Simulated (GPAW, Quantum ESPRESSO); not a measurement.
# Cu K-edge XANES of CdCu2GeSe4 (I-42m), part 2 of 2

Do two independent programs agree on the Cu K edge of CdCu2GeSe4 (I-42m)? The same cell and functional are run with XSpectra and with GPAW.

Quantum ESPRESSO 7.5 and GPAW 26.7.0; core-hole supercells, plane-wave PAW LDA.

So far. Step 7 (Spectrum with XCH, Cu atom 7 (Quantum ESPRESSO)): The total-energy difference is 8995.90 eV. One term is added: -29.79 eV, since the hole is spin-paired here and a spin-polarised one costs that much less in the free atom (computed apart). The photon energy is then 8966.11 eV. The tabulated edge of the element is 8979 eV. The functional leaves an error in such absolute values: in the free atom LDA prices this hole 18.3 eV below PBE (computed apart), and PBE is itself good to a few eV.

**11. Spectrum with XCH, Cu atom 7 (GPAW)**

The holes are 5.7 Å apart. The excited electron is kept in the cell, where it fills the lowest empty states and screens the hole. After the field has converged, empty bands are computed with the density fixed and the dipole matrix elements are summed.

Input file xas.py:

```python
import numpy as np
from ase import Atoms
from ase.parallel import parprint, paropen
from gpaw import GPAW, PW, FermiDirac, Mixer, MixerDif, setup_paths
from gpaw.test import gen
setup_paths.insert(0, '.')
gen('Cu', name='fch1s', xcname='LDA', corehole=(1, 0, 1), write_xml=True)
from gpaw.mpi import world
world.barrier()

atoms = Atoms('CdSe4GeCu2',
    cell=[[0, -5.7482, 0],
     [-5.7482, 0, 0],
     [2.8741, -2.8741, -5.52665]],
    scaled_positions=[[0, 0, 0],
     [0.5958, 0.4042, 0.2674],
     [0.4042, 0.1368, 0.7326],
     [0.1368, 0.8632, 0.2674],
     [0.8632, 0.5958, 0.7326],
     [0.5, 0.5, 0],
     [0.75, 0.75, 0.5],
     [0.25, 0.25, 0.5]],
    pbc=True)
atoms.calc = calc = GPAW(legacy_gpaw=True, mode=PW(500), xc='LDA', setups={6: 'fch1s'},
    kpts={'size': (4, 4, 4), 'gamma': True}, occupations=FermiDirac(0.1),
    charge=-1, mixer=Mixer(0.1, 5, 50), maxiter=150,
    convergence={'density': 0.0001}, txt='scf.txt')
energy = atoms.get_potential_energy() + calc.get_reference_energy()
ef = calc.get_fermi_level()
out = dict(energy=energy, fermi=ef, forces=atoms.get_forces().tolist())
parprint(f'all-electron energy {energy:.4f} eV, Fermi level {ef:.4f} eV')
ev = np.array([[calc.get_eigenvalues(k, s) for k in range(len(calc.get_ibz_k_points()))] for s in range(calc.get_number_of_spins())])
out['homo'], out['lumo'], out['counts'] = ev[ev < ef].max(), ev[ev > ef].min(), sorted(set((ev < ef).sum((0, 2)).tolist()))
out['filled'] = (ev[:, 0] < ef).sum(1).tolist()

from ase.units import Ha
from gpaw.xas import dipole_matrix_elements
nb = int(calc.get_number_of_electrons() / 2) + 111
top, nb = nb, nb + 8 + nb // 12
nscf = calc.fixed_density(kpts={'size': (5, 5, 5), 'gamma': True}, nbands=nb,
    convergence={'bands': top, 'eigenstates': 1e-5}, maxiter=60, txt='nscf.txt')
cell = atoms.cell.array
ops = [cell.T @ U.T @ np.linalg.inv(cell.T) for U in nscf.wfs.kd.symmetry.op_scc]
E = np.arange(-6, 34, 0.1)
fwhm = np.interp(E, [4, 25], [1.55, 3.5])
Y, X, zero, highest = 0, 0, 1e9, 1e9
for spin in range(nscf.get_number_of_spins()):
    wfs = nscf.wfs
    A = dipole_matrix_elements(wfs.setups[6])
    eps = np.zeros((wfs.kd.nibzkpts, nb))
    d = np.zeros((3, A.shape[1], wfs.kd.nibzkpts, nb), complex)
    for kpt in wfs.kpt_u:
        if kpt.s == spin and 6 in kpt.P_ani:
            eps[kpt.k] = kpt.eps_n * Ha
            d[:, :, kpt.k] = (kpt.weight * wfs.nspins / 2) ** 0.5 * np.inner(A, kpt.P_ani[6])
    world.sum(eps)
    world.sum(d)
    T = np.einsum('amkn,bmkn->abkn', d, d.conj()).real
    T = sum(np.einsum('ai,ijkn,bj->abkn', R, T, R) for R in ops) / len(ops)
    empty = eps > ef
    zero, highest = min(zero, eps[empty].min()), min(highest, eps[:, top - 1].min())
    lines = [(eps, T, empty)] if spin == 0 else lines + [(eps, T, empty)]
for eps, T, empty in lines:
    f = np.einsum('aakn->akn', T).reshape(3, -1)
    x = eps.ravel() - zero
    w = np.interp(x, E, fwhm) / 2.35482
    g = np.exp(-0.5 * ((E[:, None] - x) / w) ** 2) / (w * (2 * np.pi) ** 0.5)
    Y = Y + (f * empty.ravel()) @ g.T
    X = X + (f * ~empty.ravel()) @ g.T
out.update(E=E.round(2).tolist(), xas=Y.tolist(), xes=X.tolist(), zero=zero, valid=highest - zero, nk=len(eps), nb=nb)
for i in range(0, len(E), 10):
    parprint(f'{E[i]:7.2f}', *(f'{v:10.3e}' for v in Y[:, i]))
import json
with paropen('out.json', 'w') as f:
    json.dump(out, f)
```

Command:

```sh
$ OMP_NUM_THREADS=1 mpirun -n 4 gpaw python xas.py
```

The Cu K spectrum, Cu atom 7, excited-electron core hole (neutral cell) (energy from the lowest empty level; intensity scaled to a mean of 1 over the first 20 eV; polarised curves are means over the symmetry-equivalent atoms):

| E (eV) | isotropic | ε ⊥ c | ε ∥ c |
| --- | --- | --- | --- |
| -2.0 | 0.00 | 0.00 | 0.00 |
| -1.4 | 0.00 | 0.00 | 0.00 |
| -0.8 | 0.02 | 0.02 | 0.01 |
| -0.2 | 0.07 | 0.09 | 0.04 |
| 0.4 | 0.18 | 0.22 | 0.12 |
| 1.0 | 0.34 | 0.38 | 0.28 |
| 1.6 | 0.48 | 0.47 | 0.50 |
| 2.2 | 0.58 | 0.49 | 0.76 |
| 2.8 | 0.71 | 0.55 | 1.03 |
| 3.4 | 0.92 | 0.76 | 1.26 |
| 4.0 | 1.13 | 0.99 | 1.42 |
| 4.6 | 1.28 | 1.20 | 1.44 |
| 5.2 | 1.40 | 1.43 | 1.32 |
| 5.8 | 1.40 | 1.52 | 1.16 |
| 6.4 | 1.27 | 1.39 | 1.02 |
| 7.0 | 1.12 | 1.21 | 0.94 |
| 7.6 | 1.05 | 1.10 | 0.96 |
| 8.2 | 1.02 | 1.03 | 1.01 |
| 8.8 | 0.97 | 0.96 | 0.98 |
| 9.4 | 0.94 | 0.94 | 0.92 |
| 10.0 | 1.03 | 1.05 | 0.98 |
| 10.6 | 1.21 | 1.23 | 1.17 |
| 11.2 | 1.38 | 1.39 | 1.37 |
| 11.8 | 1.44 | 1.43 | 1.47 |
| 12.4 | 1.38 | 1.37 | 1.42 |
| 13.0 | 1.25 | 1.24 | 1.27 |
| 13.6 | 1.11 | 1.11 | 1.10 |
| 14.2 | 1.00 | 1.01 | 0.99 |
| 14.8 | 0.96 | 0.96 | 0.94 |
| 15.4 | 0.94 | 0.95 | 0.93 |
| 16.0 | 0.95 | 0.96 | 0.93 |
| 16.6 | 0.95 | 0.96 | 0.94 |
| 17.2 | 0.95 | 0.96 | 0.94 |
| 17.8 | 0.94 | 0.94 | 0.94 |
| 18.4 | 0.92 | 0.92 | 0.93 |
| 19.0 | 0.90 | 0.90 | 0.92 |
| 19.6 | 0.88 | 0.88 | 0.89 |
| 20.2 | 0.87 | 0.87 | 0.87 |
| 20.8 | 0.87 | 0.87 | 0.86 |
| 21.4 | 0.87 | 0.88 | 0.86 |
| 22.0 | 0.89 | 0.89 | 0.87 |
| 22.6 | 0.90 | 0.90 | 0.88 |
| 23.2 | 0.91 | 0.91 | 0.90 |
| 23.8 | 0.91 | 0.91 | 0.91 |
| 24.4 | 0.92 | 0.92 | 0.93 |
| 25.0 | 0.94 | 0.93 | 0.95 |
| 25.6 | 0.95 | 0.94 | 0.96 |
| 26.2 | 0.96 | 0.96 | 0.98 |
| 26.8 | 0.97 | 0.96 | 0.99 |
| 27.4 | 0.98 | 0.97 | 0.99 |
| 28.0 | 0.98 | 0.98 | 0.99 |
| 28.6 | 0.98 | 0.98 | 0.99 |
| 29.2 | 0.97 | 0.97 | 0.98 |
| 29.8 | 0.96 | 0.96 | 0.96 |
| 30.4 | 0.95 | 0.95 | 0.95 |
| 31.0 | 0.94 | 0.94 | 0.93 |
| 31.6 | 0.94 | 0.95 | 0.92 |

Main maxima below 30 eV (height): 5.6 eV (1.42), 11.8 eV (1.44) and 28.0 eV (0.98). 

The total-energy difference is 8991.69 eV. With the free-atom term of -29.79 eV for this edge, the photon energy is 8961.90 eV.

**12. The two programs side by side**

The line shapes differ (Lorentzian half width 0.78 eV up to 4 eV, rising linearly to 1.75 eV at 25 eV (not a setting of the program: the run's 0.78 eV curve was folded afterwards with a further Lorentzian above 4 eV), against Gaussian full width 1.55 eV up to 4 eV, rising linearly to 3.5 eV at 25 eV), so both get a further Gaussian of 1.5 eV full width before they are compared; the Lorentzian tails remain.

| E (eV) | XSpectra | GPAW |
| --- | --- | --- |
| -2.00 | 0.10 | 0.00 |
| -1.25 | 0.12 | 0.02 |
| -0.50 | 0.18 | 0.07 |
| 0.25 | 0.27 | 0.18 |
| 1.00 | 0.39 | 0.34 |
| 1.75 | 0.52 | 0.50 |
| 2.50 | 0.66 | 0.67 |
| 3.25 | 0.83 | 0.88 |
| 4.00 | 1.00 | 1.11 |
| 4.75 | 1.14 | 1.28 |
| 5.50 | 1.20 | 1.35 |
| 6.25 | 1.18 | 1.28 |
| 7.00 | 1.11 | 1.15 |
| 7.75 | 1.07 | 1.06 |
| 8.50 | 1.05 | 1.00 |
| 9.25 | 1.04 | 0.99 |
| 10.00 | 1.09 | 1.07 |
| 10.75 | 1.19 | 1.24 |
| 11.50 | 1.27 | 1.37 |
| 12.25 | 1.27 | 1.36 |
| 13.00 | 1.21 | 1.24 |
| 13.75 | 1.13 | 1.10 |
| 14.50 | 1.07 | 1.00 |
| 15.25 | 1.04 | 0.96 |
| 16.00 | 1.03 | 0.95 |
| 16.75 | 1.02 | 0.95 |
| 17.50 | 1.02 | 0.94 |
| 18.25 | 1.01 | 0.93 |
| 19.00 | 1.00 | 0.90 |
| 19.75 | 0.98 | 0.88 |
| 20.50 | 0.98 | 0.87 |
| 21.25 | 0.98 | 0.87 |
| 22.00 | 0.99 | 0.89 |
| 22.75 | 1.00 | 0.90 |
| 23.50 | 1.01 | 0.91 |
| 24.25 | 1.01 | 0.92 |
| 25.00 | 1.02 | 0.94 |
| 25.75 | 1.04 | 0.95 |
| 26.50 | 1.06 | 0.97 |
| 27.25 | 1.08 | 0.98 |
| 28.00 | 1.09 | 0.98 |
| 28.75 | 1.09 | 0.97 |
| 29.50 | 1.10 | 0.96 |
| 30.25 | 1.09 | 0.95 |
| 31.00 | 1.08 | 0.94 |
| 31.75 | 1.07 | 0.94 |

|  | XSpectra | GPAW |
| --- | --- | --- |
| k mesh of the spectrum | 5×5×5 | 5×5×5 |
| cutoff (eV) | 830 | 500 |
| highest intensity below 24 eV after the common broadening, eV (height) | 11.9 (1.28) | 11.8 (1.38) |
| zero, corrected photon energy (eV) | 8966.1 | 8961.9 |
| core time, hole field and spectrum | 16 min | — |

**13. With and without the hole**

XSpectra's curves. Both curves are counted from their own zero, so only the shift of weight within the empty states shows.

| E (eV) | no hole | XCH |
| --- | --- | --- |
| -2.0 | 0.05 | 0.08 |
| -1.0 | 0.07 | 0.11 |
| 0.0 | 0.10 | 0.21 |
| 1.0 | 0.15 | 0.37 |
| 2.0 | 0.25 | 0.54 |
| 3.0 | 0.38 | 0.72 |
| 4.0 | 0.49 | 0.97 |
| 5.0 | 0.69 | 1.15 |
| 6.0 | 0.89 | 1.21 |
| 7.0 | 1.13 | 1.08 |
| 8.0 | 1.18 | 1.05 |
| 9.0 | 1.12 | 1.00 |
| 10.0 | 1.13 | 1.02 |
| 11.0 | 1.06 | 1.29 |
| 12.0 | 1.19 | 1.40 |
| 13.0 | 1.50 | 1.29 |
| 14.0 | 1.59 | 1.08 |
| 15.0 | 1.41 | 1.03 |
| 16.0 | 1.30 | 1.05 |
| 17.0 | 1.25 | 1.04 |
| 18.0 | 1.29 | 1.04 |
| 19.0 | 1.28 | 1.03 |
| 20.0 | 1.24 | 0.99 |
| 21.0 | 1.24 | 0.99 |
| 22.0 | 1.19 | 1.04 |
| 23.0 | 1.22 | 1.06 |
| 24.0 | 1.24 | 1.07 |
| 25.0 | 1.26 | 1.07 |
| 26.0 | 1.30 | 1.13 |
| 27.0 | 1.32 | 1.18 |
| 28.0 | 1.34 | 1.13 |
| 29.0 | 1.40 | 1.22 |
| 30.0 | 1.44 | 1.18 |
| 31.0 | 1.43 | 1.10 |
| 32.0 | 1.41 | 1.11 |

With each curve scaled to its own mean, the area from −2 to 6 eV with the hole is 4.7 against 2.6, and the centre of weight from −1 to 20 eV moves by -1.3 eV: the hole pulls the absorber's empty states down.

**14. Runs not followed above**

These runs aren't followed: redraws of a spectrum that repeat one shown, runs with a planted fault or a state judged unsound, or a program's part that gave no sound spectrum.

| program | step | status | elapsed |
| --- | --- | --- | --- |
| Quantum ESPRESSO | no core hole, redrawn | converged | 3.9 s |
| Quantum ESPRESSO | spectrum with XCH, redrawn | converged | 2.7 s |

**15. Summary of results**

```yaml
absorber_and_edge: Cu K, atom 7 of the ground-state input (counted from 1)
surroundings: 4 Se at 2.41 Å (tetrahedral, site symmetry -4)
highest_intensity_below_24_ev_xspectra_narrow_line: 11.9 eV above the zero, height 1.41
photon_energy_of_the_zero_with_the_added_terms: 8966.1 eV (raw 8995.9 eV; LDA puts this hole about 18 eV below PBE, itself good to a few eV)
```

What this shows: The two programs agree closely: 8 % r.m.s. remains over the first 14 eV after a relative shift of 0.0 eV, and their photon-energy zeros differ by 4.2 eV. An offset of the zeros of this size is more than meshes or line shapes can give; the atomic core treatment of the two data sets is the likely place. In XSpectra the Cu K edge of atom 7, with 4 Se at 2.41 Å (tetrahedral, site symmetry -4), has its highest intensity of the first 24 eV at 11.9 eV above the zero, near 8978 eV in photon energy (LDA puts this hole about 18 eV below PBE, itself good to a few eV), 1.4 times the mean level of the first 20 eV (Lorentzian half width 0.78 eV). In XSpectra: With each curve scaled to its own mean, the area from −2 to 6 eV with the hole is 4.7 against 2.6, and the centre of weight from −1 to 20 eV moves by -1.3 eV: the hole pulls the absorber's empty states down. The quadrupole part peaks at 20.7 eV with 0.2 % of the dipole spectrum's mean level. In XSpectra, at the Cu K edge of atom 7 polarisation matters most near 3.0 eV, where the curves differ by 0.3 on this scale. 3 further runs of this session are left out of this account as redundant. XSpectra leaves a spike where filled states are cut (about half a line width round xe0); it is interpolated away in tables and plots. The unit cell's mesh shows no gap over 0.35 eV. That is right for a metallic compound; for a small-gap or correlated insulator it would be the fault of the functional or of the assumed magnetic order, and the hole would be screened too well. The holes are only 5.7 Å apart, so the shape is probably not converged with cell size; no larger cell was run here. Lifetime broadening is put in by hand, and intensities beyond about 20 eV depend on it and on the partial waves. The structure is a published determination, not relaxed.

[Logs are printed without paths, hosts, clocks, repeated set-up lines and the standing remarks that a program may print on its own settings, such as how far it seeks lower states.]

[Hosts, paths, dates, database ids (printed as entryN), source tags and the programs' standing remarks are cut or masked in the printed files.]

[Lists of maxima count a maximum above −3 eV only where it reaches 4 % of the highest in the window and stands out from its surroundings by 2 % of it (1.5 % where it reaches 55 %); shoulders and weaker maxima are passed over, and of the rest the first, up to two pre-edge ones and the few strongest are named.]
